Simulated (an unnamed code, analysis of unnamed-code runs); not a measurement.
# monolayer As2S3 with a H adatom (on top): binding, spin and levels

What does the H adatom (on top) do on monolayer As2S3: height, moment, energy and levels? Model: a cell of 30 host atoms with 1 H put in.

Calculated with the unnamed code; plane-wave PAW DFT, PBEsol; supercells relaxed in a periodic cell with vacuum, the primitive cell and the final single points with the Coulomb interaction cut along the normal.

Report form: the programs' logs are mostly left out.

### Step 1. Starting point

The cell holds 31 atoms: 12 As, 18 S and 1 H. Its edges and angles: a = 12.473 Å, b = 11.368 Å, c = 37.000 Å, α = 90.0°, β = 90.0°, γ = 90.0°. It derives from As2S3 (As2S3 monolayer (from P2_1/c)), repeated 3×1×1. Vacuum lies along c. Nearest the centre at fractional (0.618, 0.363, 0.571): H31 at 0.00 Å, S16 at 1.30 Å, As12 at 2.93 Å, As24 at 3.47 Å, As22 at 3.67 Å, S29 at 3.92 Å, S19 at 4.09 Å, S20 at 4.34 Å.

As a file:

```xyz
31
Lattice="12.4727 0.0755 0.0000 -0.0652 11.3674 0.0000 0.0000 0.0000 37.0000" Properties=species:S:1:pos:R:3
As   -0.0200   -0.0010   17.8492
As    2.0262    5.6953   19.1508
As    2.0086    8.8835   19.1530
As   -0.0375    3.1872   17.8470
S     1.4136    9.7674   17.1670
S     3.5250    4.0963   19.8330
S     3.4885   10.5002   19.8351
S     1.4423    4.8039   17.1649
S     1.3025    1.6012   18.8438
S     3.3487    7.2974   18.1562
As    4.1376    0.0242   17.8492
As    6.1838    5.7205   19.1508
As    6.1662    8.9087   19.1530
As    4.1200    3.2124   17.8470
S     5.5712    9.7925   17.1670
S     7.6826    4.1214   19.8330
S     7.6461   10.5254   19.8351
S     5.5999    4.8291   17.1649
S     5.4601    1.6263   18.8438
S     7.5063    7.3226   18.1562
As    8.2952    0.0494   17.8492
As   10.3414    5.7456   19.1508
As   10.3238    8.9338   19.1530
As    8.2776    3.2375   17.8470
S     9.7288    9.8177   17.1670
S    11.8402    4.1466   19.8330
S    11.8037   10.5505   19.8351
S     9.7575    4.8543   17.1649
S     9.6177    1.6515   18.8438
S    11.6639    7.3478   18.1562
H     7.6871    4.1751   21.1328
```

The cell's shortest repeat is 11.4 Å.

### Step 2. The perfect sheet

One layer is cut from the bulk crystal and relaxed, atoms and in-plane cell, with the Coulomb interaction cut along the normal so that the layer doesn't feel its images.

Input file cell/input.yaml:

```yaml
crystal:
  lattice:
    - [4.256, 0.0, 0.0]
    - [-0.136185, 11.474192, 0.0]
    - [0.0, 0.0, 26.820043]
  atoms:
    - { symbol: As, position: [0.0, 0.0, 0.4791856] }
    - { symbol: As, position: [0.5, 0.5, 0.5208144] }
    - { symbol: As, position: [0.50202, 0.77792, 0.5254315] }
    - { symbol: As, position: [0.00202, 0.27792, 0.4745685] }
    - { symbol: S, position: [0.35463, 0.86318, 0.4540362] }
    - { symbol: S, position: [0.85463, 0.36318, 0.5459638] }
    - { symbol: S, position: [0.85264, 0.91731, 0.5525734] }
    - { symbol: S, position: [0.35264, 0.41731, 0.4474266] }
    - { symbol: S, position: [0.30378, 0.14235, 0.5155474] }
    - { symbol: S, position: [0.80378, 0.64235, 0.4844526] }
  periodic: [true, true, false]
basis:
  ecutwfc: 420
  xc_grid: 2
hamiltonian:
  xc: pbesol
kpoints:
  mp_grid: { grid: [8, 3, 1] }
scf:
  occupations: { method: fermi_dirac, width: 0.02 }
  max_iter: 100
relax:
  f_tol: 0.005
  max_steps: 60
  cell: {}
output:
  forces: true
checkpoint:
  write: "../cell.run"
  compress: false
  write_wavefunctions: false
  write_every: 100000
```

On the command line:

```
$ dft run input.yaml --threads 4 --pin off --max-ram 15073MiB --backend cpu --events-out ev --progress --plain --runs-dir out
```

The job ended after 2.7 min (4 threads of Arm Neoverse V1, shared host; peak memory 2.4 GiB).

The in-plane vectors went from 4.256 and 11.475 Å, as in the bulk, to 4.158 and 11.368 Å; the layer is 2.67 Å thick between its outer atoms.

### Step 3. Does the sheet stay flat and symmetric?

The defect-free supercell is relaxed from atoms displaced by 0.08 Å at random. A buckling or a charge-density wave of the sheet itself would otherwise be counted to the defect.

Input file pristine.relax/input.yaml:

```yaml
crystal:
  lattice:
    - [12.4727143382, 0.0754895335, 0.0]
    - [-0.0651954262, 11.3674005137, 0.0]
    - [0.0, 0.0, 15.0]
  atoms:
    - { symbol: As, position: [-0.0016003916, -7.51902e-05, 0.4566126364] }
    - { symbol: As, position: [0.1650662751, 0.4999248098, 0.5433873636] }
    - { symbol: As, position: [0.1651218918, 0.7803923834, 0.5435301028] }
    - { symbol: As, position: [-0.0015447749, 0.2803923834, 0.4564698972] }
[... 20 atom lines left out ...]
    - { symbol: S, position: [0.7844929505, 0.8584628652, 0.4111332171] }
    - { symbol: S, position: [0.9511596171, 0.3584628652, 0.5888667829] }
    - { symbol: S, position: [0.9511782152, 0.9218233735, 0.5890061003] }
    - { symbol: S, position: [0.7845115485, 0.4218233735, 0.4109938997] }
    - { symbol: S, position: [0.7718306675, 0.1401565681, 0.5229197723] }
    - { symbol: S, position: [0.9384973341, 0.6401565681, 0.4770802277] }
basis:
  ecutwfc: 420
  xc_grid: 2
hamiltonian:
  xc: pbesol
kpoints:
  mp_grid: { grid: [1, 1, 1] }
scf:
  occupations: { method: fermi_dirac, width: 0.01 }
  max_iter: 100
output:
  forces: true
relax:
  f_tol: 0.015
  max_steps: 100
  random_displacement: { amplitude: 0.08, seed: 1701 }
```

Wall time 33 s (4 threads); peak memory 1.6 GiB.

At the zone centre alone the symmetric supercell lies within 1 meV an atom of the primitive cell's dense mesh.

It ends 0.024 eV below the symmetric cell, so the symmetric sheet is kept as the host.

### Step 4. Band edges against the vacuum level

With the interaction cut along the normal, the potential far from the sheet is the zero of energy, so band edges and defect states of different cells share one scale, as long as a cell has no dipole along the normal.

Input file host/input.yaml:

```yaml
crystal:
  lattice:
    - [4.1575714461, 0.0251631778, 0.0]
    - [-0.0651954262, 11.3674005137, 0.0]
    - [0.0, 0.0, 37.0]
  atoms:
    - { symbol: As, position: [-0.0048011747, -7.51902e-05, 0.4824105283] }
    - { symbol: As, position: [0.4951988253, 0.4999248098, 0.5175894717] }
    - { symbol: As, position: [0.4953656754, 0.7803923834, 0.517647339] }
    - { symbol: As, position: [-0.0046343246, 0.2803923834, 0.482352661] }
    - { symbol: S, position: [0.3534788514, 0.8584628652, 0.4639729259] }
    - { symbol: S, position: [0.8534788514, 0.3584628652, 0.5360270741] }
    - { symbol: S, position: [0.8535346456, 0.9218233735, 0.5360835542] }
    - { symbol: S, position: [0.3535346456, 0.4218233735, 0.4639164458] }
    - { symbol: S, position: [0.3154920024, 0.1401565681, 0.5092917996] }
    - { symbol: S, position: [0.8154920024, 0.6401565681, 0.4907082004] }
  periodic: [true, true, false]
basis:
  ecutwfc: 420
  xc_grid: 2
hamiltonian:
  xc: pbesol
kpoints:
  mp_grid: { grid: [3, 1, 1] }
  band_path: { path: [VBM, CBM], npoints: 1 }
scf:
  occupations: { method: fixed }
  max_iter: 100
output:
  forces: true
  eigenvalues: true
  write_potential: true
  volumetric_format: npy
```

Wall time 3.5 min (4 threads); peak memory 3.2 GiB.

The band edges were searched for over the zone, on the density of this mesh. The valence top lies 5.78 eV and the conduction bottom 3.82 eV below the vacuum level: a gap of 1.96 eV.

### Step 5. Relaxing the neutral defect

Atoms start from random displacements, so no symmetry is imposed. The relaxation runs in a plain periodic cell, 22 Å high against 37 Å with the cut-off, with 19 Å between the perfect sheet and its image; that is cheaper, but a defect with a dipole feels the field of its images there. The electron count is odd, and the moment is held at 1 μB.

Input file q0_M1.relax_smeared/input.yaml:

```yaml
crystal:
  lattice:
    - [12.47271434, 0.07548953, 0.0]
    - [-0.06519543, 11.36740051, 0.0]
    - [0.0, 0.0, 22.0]
  atoms:
    - { symbol: As, position: [-0.00160039, -7.519e-05, 0.47041771] }
    - { symbol: As, position: [0.16506628, 0.49992481, 0.52958229] }
    - { symbol: As, position: [0.16512189, 0.78039238, 0.52967962] }
    - { symbol: As, position: [-0.00154477, 0.28039238, 0.47032038] }
    - { symbol: S, position: [0.11782628, 0.85846287, 0.43940901] }
    - { symbol: S, position: [0.28449295, 0.35846287, 0.56059099] }
    - { symbol: S, position: [0.28451155, 0.92182337, 0.56068598] }
    - { symbol: S, position: [0.11784488, 0.42182337, 0.43931402] }
[... 19 atom lines left out ...]
    - { symbol: S, position: [0.78451155, 0.42182337, 0.43931402] }
    - { symbol: S, position: [0.77183067, 0.14015657, 0.51562712] }
    - { symbol: S, position: [0.93849733, 0.64015657, 0.48437288] }
    - { symbol: H, position: [0.61821, 0.36318, 0.61967145] }
basis:
  ecutwfc: 420
  xc_grid: 2
hamiltonian:
  xc: pbesol
kpoints:
  mp_grid: { grid: [1, 1, 1] }
magnetization:
  spin_polarized: true
  initial_magnetization: 1
  spin_locking: { lock_magnetization: hard }
scf:
  occupations: { method: fermi_dirac, width: 0.01 }
  max_iter: 100
output:
  forces: true
relax:
  f_tol: 0.03
  max_steps: 80
  random_displacement: { amplitude: 0.03, seed: 1651 }
```

It took 3.9 min on 4 threads; peak memory 3.6 GiB; 16 min of CPU time.

In the next tables energies count from the displaced start, and moves from the positions in the input.

Relaxation path:

| step | energy less that of the first step (eV) | largest force component (eV/Å) |
| --- | --- | --- |
| 1 | 0.0000 | 3.0993 |
| 2 | -0.6751 | 1.5722 |
| 3 | -0.9838 | 1.2362 |
| 4 | -1.1575 | 0.4943 |
| 5 | -1.1185 | 0.2883 |
| 6 | -1.2082 | 0.1066 |
| 7 | -1.2166 | 0.0411 |
| 8 | -1.2179 | 0.0178 |

Relaxation step 5 was tried and not accepted.

The atoms that moved most (Å, from the sites as typed, ahead of the random displacement, the mean shift of all atoms taken out):

| atom | dx | dy | dz | length |
| --- | --- | --- | --- | --- |
| H31 | -0.132 | 0.648 | 0.218 | 0.697 |
| As24 | 0.207 | -0.169 | -0.554 | 0.615 |
| S16 | -0.111 | 0.094 | 0.295 | 0.329 |
| S29 | 0.032 | -0.003 | -0.222 | 0.224 |
| S18 | 0.149 | -0.023 | 0.157 | 0.217 |
| As12 | -0.057 | 0.064 | 0.155 | 0.177 |
| As21 | 0.031 | -0.060 | -0.113 | 0.131 |
| S25 | 0.003 | -0.103 | -0.040 | 0.111 |

Final coordinates:

```xyz
31
Lattice="12.4727 0.0755 0.0000 -0.0652 11.3674 0.0000 0.0000 0.0000 22.0000" Properties=species:S:1:pos:R:3
As   -0.0346   -0.0397   10.3077
As    2.0337    5.6619   11.6867
As    1.9915    8.8739   11.6734
As   -0.0354    3.1787   10.2988
S     1.3961    9.7069    9.6699
S     3.5291    4.0547   12.3481
S     3.4407   10.5198   12.3343
S     1.4369    4.8155    9.6868
S     1.2609    1.5730   11.3068
S     3.3223    7.2763   10.6871
As    4.1262    0.0021   10.3395
As    6.1211    5.7877   11.8059
As    6.2028    8.9662   11.7172
As    4.1840    3.2212   10.3592
S     5.5430    9.7447    9.7078
S     7.5662    4.2186   12.6280
S     7.6889   10.6111   12.2881
S     5.7435    4.8096    9.8213
S     5.4582    1.5896   11.3253
S     7.4783    7.3293   10.7546
As    8.3205   -0.0068   10.2362
As   10.3061    5.6816   11.6850
As   10.2991    8.9094   11.6546
As    8.4791    3.0724    9.7928
S     9.7261    9.7179    9.6265
S    11.7999    4.0786   12.3034
S    11.7702   10.5438   12.3028
S     9.7720    4.8609    9.6111
S     9.6439    1.6514   11.1216
S    11.6161    7.2940   10.6935
H     7.5493    4.8266   13.8510
```

With the common shift of the atoms taken out, the largest displacement is 0.70 Å, and the sheet with its defect is 1.57 Å thicker than the perfect one.

The adatom ends 1.22 Å above the sheet's highest atom, with S16 at 1.37 Å, As12 at 2.67 Å, As22 at 3.61 Å and S20 at 3.98 Å nearest.

### Step 6. Energies and states on the vacuum scale

Single points with the cut-off give energies without the images along the normal, and levels against the vacuum; the images in the plane remain.

The cell differs from the one that the last finished run ended in (c 22.000 → 37.000 Å).

Input file q0_M1.point.pbesol/input.yaml:

```yaml
crystal:
  lattice:
    - [12.47271434, 0.07548953, 0.0]
    - [-0.06519543, 11.36740051, 0.0]
    - [0.0, 0.0, 37.0]
  atoms:
    - { symbol: As, position: [-0.00279023, -0.00346993, 0.48129024] }
    - { symbol: As, position: [0.16564908, 0.49698183, 0.51856062] }
[... 9 atom lines left out ...]
    - { symbol: As, position: [0.49340337, 0.50587375, 0.52178228] }
[... 3 atom lines left out ...]
    - { symbol: S, position: [0.60854017, 0.36707399, 0.544001] }
[... 5 atom lines left out ...]
    - { symbol: As, position: [0.82887766, 0.49430812, 0.51851352] }
[... 1 atom line left out ...]
    - { symbol: As, position: [0.68120226, 0.26576125, 0.46737188] }
[... 4 atom lines left out ...]
    - { symbol: S, position: [0.77393484, 0.14013841, 0.50328659] }
[... 1 atom line left out ...]
    - { symbol: H, position: [0.60746256, 0.42056672, 0.57705299] }
  periodic: [true, true, false]
basis:
  ecutwfc: 420
  xc_grid: 2
hamiltonian:
  xc: pbesol
kpoints:
  mp_grid: { grid: [1, 1, 1] }
magnetization:
  spin_polarized: true
  initial_magnetization: 1
  spin_locking: { lock_magnetization: hard }
scf:
  occupations: { method: fermi_dirac, width: 0.01 }
  max_iter: 100
output:
  forces: true
  eigenvalues: true
  eigenstates: { localisation: true }
  populations: true
checkpoint:
  write: "../q0_M1.point.pbesol.run"
  compress: false
  write_wavefunctions: false
  write_every: 100000
```

Wall time 89 s (4 threads); peak memory 5.8 GiB; 5.9 min of CPU time.

With the cut-off the largest force on the relaxed structure is 0.023 eV/Å, so the structure stays at rest.

States next to the filling edge at the first k-point, on the run's own zero (eigenstates.tsv). The participation number counts the atoms that a state is spread over, of 31; bands count from 0.

| spin | band | energy (eV) | occupation | participation | largest share on | share |
| --- | --- | --- | --- | --- | --- | --- |
| down | 138 | -6.161 | 1.00 | 12.3 | S15 | 0.20 |
| down | 139 | -6.142 | 1.00 | 13.9 | S7 | 0.15 |
| down | 140 | -6.125 | 1.00 | 14.8 | S17 | 0.13 |
| down | 141 | -5.994 | 1.00 | 22.2 | S10 | 0.08 |
| down | 142 | -5.848 | 1.00 | 20.6 | S20 | 0.07 |
| down | 143 | -5.767 | 1.00 | 20.7 | S16 | 0.08 |
| down | 144 | -4.326 | 0.00 | 5.0 | As24 | 0.42 |
| down | 145 | -3.531 | 0.00 | 21.9 | As3 | 0.08 |
| down | 146 | -3.244 | 0.00 | 23.8 | As13 | 0.07 |
| down | 147 | -3.188 | 0.00 | 23.8 | As23 | 0.07 |
| down | 148 | -3.092 | 0.00 | 25.5 | As2 | 0.06 |
| up | 139 | -6.156 | 1.00 | 15.6 | S27 | 0.13 |
| up | 140 | -6.144 | 1.00 | 16.8 | S5 | 0.12 |
| up | 141 | -6.005 | 1.00 | 21.9 | S10 | 0.09 |
| up | 142 | -5.869 | 1.00 | 20.2 | S20 | 0.08 |
| up | 143 | -5.786 | 1.00 | 20.6 | S20 | 0.08 |
| up | 144 | -4.849 | 1.00 | 4.8 | As24 | 0.42 |
| up | 145 | -3.571 | 0.00 | 22.6 | As3 | 0.07 |
| up | 146 | -3.276 | 0.00 | 22.9 | As22 | 0.08 |
| up | 147 | -3.202 | 0.00 | 24.0 | As23 | 0.07 |
| up | 148 | -3.105 | 0.00 | 25.0 | As14 | 0.07 |
| up | 149 | -3.084 | 0.00 | 15.1 | As21 | 0.13 |

Under PBEsol at the zone centre alone, the highest filled state is spin up, spread over 5 of 31 atoms, and the lowest empty one, 0.52 eV above it, is spin down, spread over 5 of 31 atoms.

Löwdin populations of the atoms near the centre, and their excess over far atoms of the same element, which can also hold differences between inequivalent host sites (the log counts sites from 0):

| atom | distance from the centre (Å) | electrons | excess |
| --- | --- | --- | --- |
| H31 | 0.70 | 0.851 | - |
| S16 | 1.01 | 6.156 | -0.026 |
| As12 | 2.90 | 14.564 | -0.003 |
| As22 | 3.59 | 14.586 | 0.019 |
| S29 | 4.06 | 6.147 | -0.034 |
| As24 | 4.07 | 14.780 | 0.213 |
| S19 | 4.12 | 6.187 | 0.005 |
| S20 | 4.28 | 6.194 | 0.012 |

The largest moments in the atoms' spheres: As24 0.20, S29 0.06, As22 0.03, S28 0.02, S18 0.02, S25 0.01 μB.

Formation energy from total energies, with H (H2 molecule) as references:

| total moment (μB) | formation energy (eV) |
| --- | --- |
| 1 | 0.79 |

Levels in the gap that spread over about a quarter of the atoms at most (wider ones, and those within about 0.1 eV of an edge, are left out):

| spin | occupation | above the perfect sheet's valence top (eV) | atoms it spreads over |
| --- | --- | --- | --- |
| down | 0.00 | 1.46 | 5.0 |
| up | 1.00 | 0.93 | 4.8 |

### Step 7. What came out

```
valence top of the perfect sheet below vacuum                               : 5.78 eV
gap of the perfect sheet (PBEsol)                                           : 1.96 eV
largest displacement, common shift taken out                                : 0.70 Å
height of the adatom over the sheet's highest atom                          : 1.22 Å
shortest bond of the adatom                                                 : S 1.37 Å
formation energy, elements as references (PBEsol)                           : 0.79 eV
moment of the lowest state among those obtained                             : 1 μB
levels over 0.1 eV inside the gap, on about a quarter of the atoms or fewer : 2
```

What this shows: Under PBEsol the neutral adatom costs 0.79 eV against the perfect sheet and the elements' reference phases, with the moment held at 1 μB, the only one obtained. A positive value against the bulk element means that adatoms would rather gather into the element's own phase than spread over the sheet. 2 localised Kohn–Sham levels lie inside the gap, counting those on about a quarter of the atoms or fewer and clear of the band edges; the highest filled one is 0.93 eV above the valence top; the lowest empty one is 0.51 eV below the conduction bottom. Limits: the images lie 11.4 Å apart in the plane; semilocal functionals make the gap too small and spread bound carriers; Kohn–Sham levels are not transition levels, and excitons, strong in sheets, are left out; a free-standing sheet, no substrate.

[Logs are printed without paths, hosts, clocks, repeated set-up lines and the standing remarks that a program may print on its own settings, such as how far it seeks lower states.]

[Hosts, paths, dates, database ids (printed as entryN), source tags and the programs' standing remarks are cut or masked in the printed files.]

[Maps of the electrostatic potential energy from the unnamed code leave out the sawtooth potential of an applied field or a dipole correction, so their vacuum need not be flat.]
